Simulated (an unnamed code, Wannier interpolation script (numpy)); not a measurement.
# VRu: Hall response under strain

Aim: follow the Hall conductivities of VRu as the cell is strained.

Main program and level: unnamed code; PBE, plane waves, spinors with spin–orbit coupling; Wannier interpolation.

## Step 1: The structure

Symmetry: P4/mmm, No. 123, tetragonal system. Conventional cell: a = 2.944 Å, b = 2.944 Å, c = 3.126 Å, α = 90.00°, β = 90.00°, γ = 90.00°. Nearest to V lie 8 Ru at 2.60 Å. Ru has 8 V at 2.60 Å nearest. Farther neighbours are not listed.

The cell is taken from the Crystallography Open Database. 

## Step 2: SCF on spinors, the unnamed code

Anomalous and spin Hall currents need spin–orbit coupling here, so the states are spinors from the start. The run fixes the density and the energy scale for the windows of the Wannier step. With the coupling on, the direction of the moments lowers the symmetry and decides which components may be finite. A path through the zone is solved too, as a test for the model.

Starting order: parallel moments, majority spin along (0.00, 0.00, 1.00).

Input file input.yaml:

```yaml
crystal:
  lattice:
    - [2.944, 0.0, 0.0]
    - [0.0, 2.944, 0.0]
    - [0.0, 0.0, 3.126]
  atoms:
    - { symbol: V, position: [0.5, 0.5, 0.5], spin: 1.5, spin_axis: [0.0, 0.0, 1.0] }
    - { symbol: Ru, position: [0.0, 0.0, 0.0], spin: 1.5, spin_axis: [0.0, 0.0, 1.0] }
kpoints:
  mp_grid: { grid: [7, 7, 7] }
  band_path:
    path:
      - [0.0, 0.0, 0.0]
      - [0.0, 0.5, 0.0]
      - [0.5, 0.5, 0.0]
      - [0.0, 0.0, 0.0]
      - [0.0, 0.0, 0.5]
      - [0.0, 0.5, 0.5]
    npoints: 15
scf:
  occupations: { method: fermi_dirac, width: 0.05 }
  n_extra_bands: 25
  max_iter: 120
hamiltonian:
  xc: pbe
  pseudopotentials: { kind: nc_fr }
magnetization:
  noncollinear: true
  spin_orbit: true
basis:
  ecutwfc: 910.0
output:
  write_bands: true
  eigenvalues: true
checkpoint:
  write: ck
```

Run with:

```
dft run input.yaml --threads 2 --pin off --max-ram 5120MiB --backend cpu --events-out ev --progress --plain --runs-dir out
```

Numbers of over 12 decimals in the logs are rounded to 6 here.

The log of the run:

```text
Warning: basis.ecutwfc = 910 eV is below the records' recommended 1142.878222 eV, and the density's cutoff is lower with it unless basis.ecutrho_ratio is high enough to keep the records' density cutoff: compare with a run at a higher cutoff
scf.n_extra_bands = 25 over 29 filled bands (N_el = 29.0): the run solves 54 bands
Engine: dft, aarch64-unknown-linux-gnu
Pseudopotentials: kind: nc_fr
[...]
k-point 0: bands = [... 25 lower, 18.7059, 19.1163, 19.2015, 21.0781, 21.2866, 21.6545, 21.8439, 22.8211, ... 21 higher]
  k-point 1: bands = [... 25 lower, 18.7136, 19.2495, 19.3289, 20.7354, 20.9430, 21.6969, 21.8846, 22.3582, ... 21 higher]
  k-point 2: bands = [... 25 lower, 18.7600, 19.6132, 19.6705, 19.8887, 20.0948, 21.3101, 21.3992, 21.6432, ... 21 higher]
  k-point 39: bands = [... 25 lower, 18.6214, 18.7780, 18.8860, 20.9694, 21.0291, 21.4051, 21.4634, 22.0902, ... 21 higher]
[key lines of the parts left out:]
SCF converged after 22 iterations
Magnetization: |M| = 0.3685 μB,  M = (-0.0000, -0.0000, +0.3685) μB
Free energy (F): -4759.034614 eV
Fermi energy:    20.775232 eV
```

The job ended after 56 s (2 threads of Arm Neoverse V2, shared host; peak memory 0.53 GiB; 1.8 min of CPU time).

This step gave:

- Fermi energy: 20.78 eV
- magnetization: 0.3685 μB

The largest moment ends at 0.34 μB, far under the largest typed one.

The cutoff lies under the one recommended for these potentials, to save time; total energies need not be converged at it.

## Step 3: Overlaps and projections

The dense sums are done on a tight-binding model made from this coarse mesh. The frozen window covers the Fermi energy, where the model has to be best; the outer window reaches high to give the trial orbitals states to project on.

Trial orbitals: V 4s, V 4p, V 3d, Ru 5s, Ru 5p and Ru 4d (36 spinor functions). The windows are counted from the Fermi energy of the run before: outer to 43.8 eV above it, frozen to 3.0 eV.

input.yaml, the sections that differ from step 2:

```yaml
kpoints:
  mp_grid: { grid: [7, 7, 7] }
checkpoint:
  read: ck
  post_process_only: true
output:
  wannier:
    kmesh: [5, 5, 5]
    projections:
      - { species: V, l: s, shell: 4 }
      - { species: V, l: p, shell: 4 }
      - { species: V, l: d, shell: 3 }
      - { species: Ru, l: s, shell: 5 }
      - { species: Ru, l: p, shell: 5 }
      - { species: Ru, l: d, shell: 4 }
    seedname: w
    disentanglement: { window: [12.68, 64.55], frozen_window: [12.68, 23.78] }
# crystal, scf, hamiltonian, magnetization, basis: as in step 2
```

The log of the run:

```text
[...]
V: the file doesn't list 4p, so it is added from the neutral free atom
Ru: the file doesn't list 5p, so it is added from the neutral free atom
[...]
Crystal: 2 atoms, lattice volume = 27.093 Å³
Basis set: ecut = 910 eV, 1679 PW (Γ)
Bands: 54, of which v1, the nominal top of the filled ones, is band 29 counted from 1 (28 counted from 0)
Symmetry: 8 space group operations + 8 with time reversal
[...]
--- Band table (eV; the first three rows and the last of 40) ---
  k-point 0: bands = [... 25 lower, 18.7059, 19.1163, 19.2015, 21.0781, 21.2866, 21.6545, 21.8439, 22.8211, ... 21 higher]
  k-point 1: bands = [... 25 lower, 18.7136, 19.2495, 19.3289, 20.7354, 20.9430, 21.6969, 21.8846, 22.3582, ... 21 higher]
  k-point 2: bands = [... 25 lower, 18.7600, 19.6132, 19.6705, 19.8887, 20.0948, 21.3101, 21.3992, 21.6432, ... 21 higher]
  k-point 39: bands = [... 25 lower, 18.6214, 18.7780, 18.8860, 20.9694, 21.0291, 21.4051, 21.4634, 22.0902, ... 21 higher]
[key lines of the parts left out:]
Magnetization: |M| = 0.3685 μB,  M = (+0.0000, -0.0000, +0.3685) μB
Free energy (F): -4759.034614 eV
Fermi energy:    20.775232 eV
```

It took 90 s on 2 threads; peak memory 1.4 GiB.

The run warns that some states missed the solver's threshold; the test on the path below shows whether that reached the model.

The run wrote the overlaps, projections and energies for the next step.

## Step 4: Interpolation on dense meshes

Now the model is summed over the zone. Several meshes show the convergence; the finer ones use the symmetry of the state to skip equivalent points.

A script picks the subspace from the projections, lowers the spread by a short descent, and takes spin and orbital operators from the orthonormalised projections. Pairs of states closer than 0.02 eV are damped in the spin and orbital sums (the key broadening serves the optics alone). Meshes are rounded to multiples of the Wannier mesh, and the results are averaged over the point group, which imposes its zeros and equalities. The tops of the windows are set anew from the energies on the Wannier mesh. The key l_leaves_out drops the listed p shells from the orbital operator. Vectors are given as (σ_yz, σ_zx, σ_xy). The axis is that of the majority spin, which the programs print as a positive magnetization (up less down electrons); the magnetic moment of electrons points against their spin, so papers that count along it give the other sign.

Input file berry.in:

```
seed = w
model = projections
fermi_energy = 20.77523
temperature = 100
threads = 2
electrons = 13
moments = -0.000 -0.000 0.339  0.000 -0.000 -0.014
meshes = 15 15 15  35 35 35  50 50 50
reduce_mesh = true
outer_window = 12.68 64.04
frozen_window = 12.68 23.78
subspace_iterations = 15
spread_steps = 150
start = atomic
l_leaves_out = 2 5  # p shells of the metals
broadening = 0.2
plane = -0.0 -0.5 -0.5  0 1 0  0 0 1
plane_points = 61
node_window = 0.2
node_mesh = 14
tight_binding_limit = true
bands_file = bands.tsv
path = 0 0 0  0 0.5 0  0.5 0.5 0  0 0 0  0 0 0.5  0 0.5 0.5
check_window = 1.5
```

Run with:

```
python berry.py berry.in
```

The log of the run:

```text
Wannier interpolation of Berry-phase quantities

 bands 86, functions 36, k-points 125 (5 5 5), neighbours 6
 states in the outer window: 64 to 69; frozen: 20 to 24
 subspace: Omega_I = 27.4292 A^2 after 15 iterations; least singular value of the projections 3.63e-02; spread descent 49 steps; share on the trial orbitals 0.9874
 total spread 44.2331 A^2
   n      centre (A)                     spread (A^2)
   1    1.4720    1.4720    1.5630     1.5393
   2    1.4720    1.4720    1.5630     1.5381
   3    1.4720    1.4720    1.5630     1.9148
   4    1.4720    1.4720    1.5630     1.9206
   5    1.4720    1.4720    1.5630     1.8856
   6    1.4720    1.4720    1.5630     1.8987
[...]
sums are averaged over 16 operations of the point group (8 with time reversal)
 Fermi level of the model for 13 electrons at 100 K: 20.7918 eV (+17 meV from the typed one)

 bands on the path within 1.5 eV of the Fermi level: miss against the run's own, r.m.s. 17.4 meV, largest 141 meV (1215 levels)
 model ready after 19 s

 anomalous Hall conductivity at the Fermi level (S/cm)
   mesh            T = 0: yz          zx          xy    |  T: yz          zx          xy       seconds   points summed
   15   15   15          0.0         0.0     -1171.9  |         0.0         0.0     -2555.1       6.0      3375
   35   35   35          0.0         0.0     -1431.4  |         0.0         0.0      -757.0       7.2      5000
   50   50   50          0.0         0.0      -325.6  |         0.0         0.0      -328.0      20.1     15750
 mesh 15 15 15: spin Hall z:xy x:yz y:zx     512.5    -327.9      41.0; orbital    4477.5    3584.4    3126.0; Nernst   0.000   0.000  25.465
 mesh 35 35 35: spin Hall z:xy x:yz y:zx     287.6    -127.5      -4.6; orbital    4299.6    3768.7    3385.2; Nernst   0.000   0.000  -0.505
 mesh 50 50 50: spin Hall z:xy x:yz y:zx     184.7    -372.3    -136.1; orbital    4318.2    3776.4    3337.9; Nernst   0.000   0.000   1.779
 without the off-diagonal position elements, mesh 35 35 35, at T:         0.0         0.0      -757.0
 largest part removed by the averaging on the shifted mesh 15 15 15 (noise of model and mesh): ahc 253, shc 638, ohc 1124

 at the Fermi level, T = 100 K: states below 13.001, density of states 3.587 /eV a cell
 anomalous Nernst conductivity yz zx xy (A/(m K)):     0.000     0.000     1.779
 plasma energies xx yy zz (eV):    6.322    6.322    5.445
 spin moment of the model (muB):    0.000    0.000    0.430
 orbital moment about the atoms (muB):   0.0000   0.0000  -0.0051
 spin Hall conductivity ((hbar/e) S/cm); rows current, columns field
   x         0.0        0.0        0.0
             0.0        0.0     -372.3
             0.0      136.1        0.0
   y         0.0        0.0      372.3
             0.0        0.0        0.0
          -136.1        0.0        0.0
   z         0.0      184.7        0.0
          -184.7        0.0        0.0
             0.0        0.0        0.0
 orbital (atom-centred) Hall conductivity ((hbar/e) S/cm); rows current, columns field
   x         0.0        0.0        0.0
             0.0        0.0     3776.4
             0.0    -3337.9        0.0
   y         0.0        0.0    -3776.4
             0.0        0.0        0.0
          3337.9        0.0        0.0
   z         0.0     4318.2        0.0
         -4318.2        0.0        0.0
             0.0        0.0        0.0
[...]
curvature map on 61 x 61 points: largest |Omega| x y z (A^2)        0.0      164.8      153.8

 touching points of neighbouring bands within 0.2 eV: 40 found (13 s; the search isn't exhaustive)
    k (fractional)              lower band  E-EF (eV)  Chern number
   0.2176  -0.1422  -0.5000       13      -0.073 line or unresolved
  -0.1422   0.2176  -0.5000       13      -0.073 line or unresolved
  -0.1949   0.4303   0.1524       13      -0.044 line or unresolved
   0.4303  -0.1949   0.1524       13      -0.044 line or unresolved
  -0.1168   0.2263   0.5000       15       0.083 line or unresolved
   0.2263  -0.1168   0.5000       15       0.083 line or unresolved
   0.2924   0.0000   0.2292       14      -0.047 line or unresolved
   0.0000   0.2924   0.2292       14      -0.047 line or unresolved
   0.1843  -0.5000  -0.1619       13      -0.133 line or unresolved
  -0.5000   0.1843  -0.1619       13      -0.133 line or unresolved
   0.4800   0.1963   0.0000       14      -0.005 line or unresolved
   0.1963   0.4800   0.0000       14      -0.005 line or unresolved
  -0.0508  -0.0172   0.5000       16       0.058 line or unresolved
  -0.1843   0.5000  -0.1619       13      -0.133 line or unresolved
   0.5000  -0.1843  -0.1619       13      -0.133 line or unresolved
  -0.2924   0.0000   0.2292       14      -0.047 line or unresolved
   0.0000  -0.2924   0.2292       14      -0.047 line or unresolved
  -0.1870  -0.2120  -0.5000       13       0.086 line or unresolved
  -0.1843   0.5000   0.1619       13      -0.133 line or unresolved
   0.5000  -0.1843   0.1619       13      -0.133 line or unresolved
  -0.1879   0.0000  -0.2322       14       0.100 line or unresolved
   0.0000  -0.1879  -0.2322       14       0.100 line or unresolved
  -0.1299  -0.3476   0.0000       15      -0.048 line or unresolved
  -0.3476  -0.1299   0.0000       15      -0.048 line or unresolved
   0.0000  -0.1879   0.2322       14       0.100 line or unresolved
  -0.1879   0.0000   0.2322       14       0.100 line or unresolved
   0.1417   0.2177   0.5000       13      -0.075 line or unresolved
   0.2177   0.1417   0.5000       13      -0.075 line or unresolved
  -0.2694  -0.1273   0.0000       13      -0.117 line or unresolved
  -0.1273  -0.2694   0.0000       13      -0.117 line or unresolved
  -0.4303  -0.1949   0.1524       13      -0.044 line or unresolved
  -0.1949  -0.4303   0.1524       13      -0.044 line or unresolved
   0.0000   0.5000  -0.2916       15       0.179 line or unresolved
   0.5000   0.0000  -0.2916       15       0.179 line or unresolved
  -0.1949  -0.4303  -0.1524       13      -0.044 line or unresolved
  -0.4303  -0.1949  -0.1524       13      -0.044 line or unresolved
   0.1615  -0.2754   0.0000       15       0.167 line or unresolved
  -0.2754   0.1615   0.0000       15       0.167 line or unresolved
   0.1589  -0.4953  -0.5000       12      -0.199 line or unresolved
  -0.4953   0.1589  -0.5000       12      -0.199 line or unresolved

 done after 77 s
```

Run time: 77 s. Hardware: 2 threads; peak memory 0.58 GiB.

The model follows the run's bands within 1.5 eV of the Fermi energy to 17 meV r.m.s. and 141 meV at worst, inside the 50 and 400 meV that were set as limits.

On the meshes from coarse to fine the Hall conductivity along the spin axis at 100 K reads -2555, -757 and -328 S/cm. The last step changes it by about 131 %, so the sum is not converged.

On the meshes from coarse to fine the spin Hall component z:xy at 100 K reads 512, 288 and 185 (hbar/e) S/cm. The last step changes it by about 56 %, so the sum is not converged.

T = 100 K, mesh [50, 50, 50]. Table of anomalous Hall conductivity, xy by shift of the Fermi energy, zero at the neutral filling:

| shift of the Fermi energy (eV) | anomalous Hall conductivity, xy (S/cm) |
| --- | --- |
| -1.50 | 84.8 |
| -1.35 | -84.4 |
| -1.20 | 13.1 |
| -1.05 | 10 |
| -0.95 | 6.9 |
| -0.80 | 7.2 |
| -0.65 | 3.9 |
| -0.50 | 16.2 |
| -0.35 | 42.9 |
| -0.20 | 164 |
| -0.05 | -366 |
| 0.00 | -328 |
| 0.05 | -875 |
| 0.20 | -684 |
| 0.35 | 426 |
| 0.50 | -111 |
| 0.65 | 940 |
| 0.80 | 66.4 |
| 0.95 | -324 |
| 1.05 | 416 |
| 1.20 | 558 |
| 1.35 | -176 |
| 1.50 | 389 |

T = 100 K, mesh [50, 50, 50]. Table of spin Hall conductivity, z:xy by shift of the Fermi energy, zero at the neutral filling:

shift of the Fermi energy (eV), spin Hall conductivity, z:xy ((hbar/e) S/cm) and a bar from the least value:
```
    -1.50          9 #
    -1.35         84 ###
    -1.20         20 ##
    -1.05        -45 
    -0.95        -28 
    -0.80        -35 
    -0.65        -37 
    -0.50        -28 
    -0.35        -20 #
    -0.20        -15 #
    -0.05        160 #####
     0.00        185 ######
     0.05        390 ###########
     0.20        240 #######
     0.35         78 ###
     0.50        299 ########
     0.65        576 ###############
     0.80        841 ######################
     0.95       1171 ##############################
     1.05        553 ###############
     1.20        444 ############
     1.35         76 ###
     1.50        -24 #
```

## Step 5: Self-consistent run, the unnamed code

The cell is changed (volume strain +0.030, counted from the unstrained cell), and the chain is run anew.

Starting order: parallel moments, majority spin along (0.00, 0.00, 1.00).

The cell differs from the one that the last finished run ended in (a 2.944 → 2.973 Å, b 2.944 → 2.973 Å, c 3.126 → 3.157 Å).

input.yaml, the sections that differ from step 3:

```yaml
crystal:
  lattice:
    - [2.97315041, 0.0, 0.0]
    - [0.0, 2.97315041, 0.0]
    - [0.0, 0.0, 3.15695251]
  atoms:
    - { symbol: V, position: [0.5, 0.5, 0.5], spin: 1.5, spin_axis: [0.0, 0.0, 1.0] }
    - { symbol: Ru, position: [0.0, 0.0, 0.0], spin: 1.5, spin_axis: [0.0, 0.0, 1.0] }
kpoints:
  mp_grid: { grid: [7, 7, 7] }
  band_path:
    path:
      - [0.0, 0.0, 0.0]
      - [0.0, 0.5, 0.0]
      - [0.5, 0.5, 0.0]
      - [0.0, 0.0, 0.0]
      - [0.0, 0.0, 0.5]
      - [0.0, 0.5, 0.5]
    npoints: 15
output:
  write_bands: true
  eigenvalues: true
checkpoint:
  write: ck
# scf, hamiltonian, magnetization, basis: as in step 3
```

Run with:

```
dft run input.yaml --threads 2 --pin off --max-ram 5120MiB --backend cpu --events-out ev --progress --plain --runs-dir out
```

The log of the run:

```text
[...]
Crystal: 2 atoms, lattice volume = 27.906 Å³
Basis set: ecut = 910 eV, 1751 PW (Γ)
Bands: 54, of which v1, the nominal top of the filled ones, is band 29 counted from 1 (28 counted from 0)
Symmetry: 8 space group operations + 8 with time reversal
[...]
k-points: 40 of 343 (time reversal used)
[...]
k-point 0: bands = [... 25 lower, 18.0764, 18.4504, 18.5463, 20.3196, 20.5907, 20.8709, 21.1140, 21.9751, ... 21 higher]
  k-point 1: bands = [... 25 lower, 18.0811, 18.5784, 18.6674, 19.9931, 20.2633, 20.9127, 21.1530, 21.5286, ... 21 higher]
  k-point 2: bands = [... 25 lower, 18.1190, 18.9291, 18.9912, 19.1888, 19.4579, 20.5220, 20.6097, 20.9365, ... 21 higher]
  k-point 39: bands = [... 25 lower, 17.9321, 18.1611, 18.2650, 20.2237, 20.2911, 20.6418, 20.7084, 21.2761, ... 21 higher]
[key lines of the parts left out:]
SCF converged after 21 iterations
Magnetization: |M| = 0.4601 μB,  M = (+0.0000, -0.0000, +0.4601) μB
Free energy (F): -4759.024129 eV
Fermi energy:    20.040420 eV
```

The job ended after 56 s (2 threads; peak memory 0.54 GiB; 1.9 min of CPU time).

Numbers from this step:

- Fermi energy: 20.04 eV
- magnetization: 0.4601 μB

The largest moment ends at 0.43 μB, far under the largest typed one.

## Step 6: The Wannier set

The Wannier step is made anew for this run.

Trial orbitals: V 4s, V 4p, V 3d, Ru 5s, Ru 5p and Ru 4d (36 spinor functions). The windows are counted from the Fermi energy of the run before: outer to 42.9 eV above it, frozen to 3.0 eV.

input.yaml, the sections that differ from step 5:

```yaml
kpoints:
  mp_grid: { grid: [7, 7, 7] }
checkpoint:
  read: ck
  post_process_only: true
output:
  wannier:
    kmesh: [5, 5, 4]
    projections:
      - { species: V, l: s, shell: 4 }
      - { species: V, l: p, shell: 4 }
      - { species: V, l: d, shell: 3 }
      - { species: Ru, l: s, shell: 5 }
      - { species: Ru, l: p, shell: 5 }
      - { species: Ru, l: d, shell: 4 }
    seedname: w
    disentanglement: { window: [12.09, 62.97], frozen_window: [12.09, 23.04] }
# crystal, scf, hamiltonian, magnetization, basis: as in step 5
```

The log of the run:

```text
[...]
V: the file doesn't list 4p, so it is added from the neutral free atom
Ru: the file doesn't list 5p, so it is added from the neutral free atom
[...]
Crystal: 2 atoms, lattice volume = 27.906 Å³
Basis set: ecut = 910 eV, 1751 PW (Γ)
Bands: 54, of which v1, the nominal top of the filled ones, is band 29 counted from 1 (28 counted from 0)
Symmetry: 8 space group operations + 8 with time reversal
[...]
--- Band table (eV; the first three rows and the last of 40) ---
  k-point 0: bands = [... 25 lower, 18.0764, 18.4504, 18.5463, 20.3196, 20.5907, 20.8709, 21.1140, 21.9751, ... 21 higher]
  k-point 1: bands = [... 25 lower, 18.0811, 18.5784, 18.6674, 19.9931, 20.2633, 20.9127, 21.1530, 21.5286, ... 21 higher]
  k-point 2: bands = [... 25 lower, 18.1190, 18.9291, 18.9912, 19.1888, 19.4579, 20.5220, 20.6097, 20.9365, ... 21 higher]
  k-point 39: bands = [... 25 lower, 17.9321, 18.1611, 18.2650, 20.2237, 20.2911, 20.6418, 20.7084, 21.2761, ... 21 higher]
[key lines of the parts left out:]
Magnetization: |M| = 0.4601 μB,  M = (+0.0000, -0.0000, +0.4601) μB
Free energy (F): -4759.024129 eV
Fermi energy:    20.040420 eV
```

Elapsed: 86 s, on 2 threads; peak memory 1.1 GiB; 2.8 min of CPU time.

The run warns that some states missed the solver's threshold; the test on the path below shows whether that reached the model.

The run wrote the overlaps, projections and energies for the next step.

(Part 1 of 2 ends here.)

[Logs and program files are shortened in this print: banners, set-up blocks, solver, clock and traceback lines can be left out without a mark of their own.]

[Logs are printed without paths, hosts, clocks, repeated set-up lines and the standing remarks that a program may print on its own settings, such as how far it seeks lower states.]

[Hosts, paths, dates, database ids (printed as entryN), source tags and the programs' standing remarks are cut or masked in the printed files.]

[Where a cell is said to come from a database of computed structures, the database is the Materials Project.]

[Lattice constants of own cells that a recipe calls measured were typed without a cited source.]
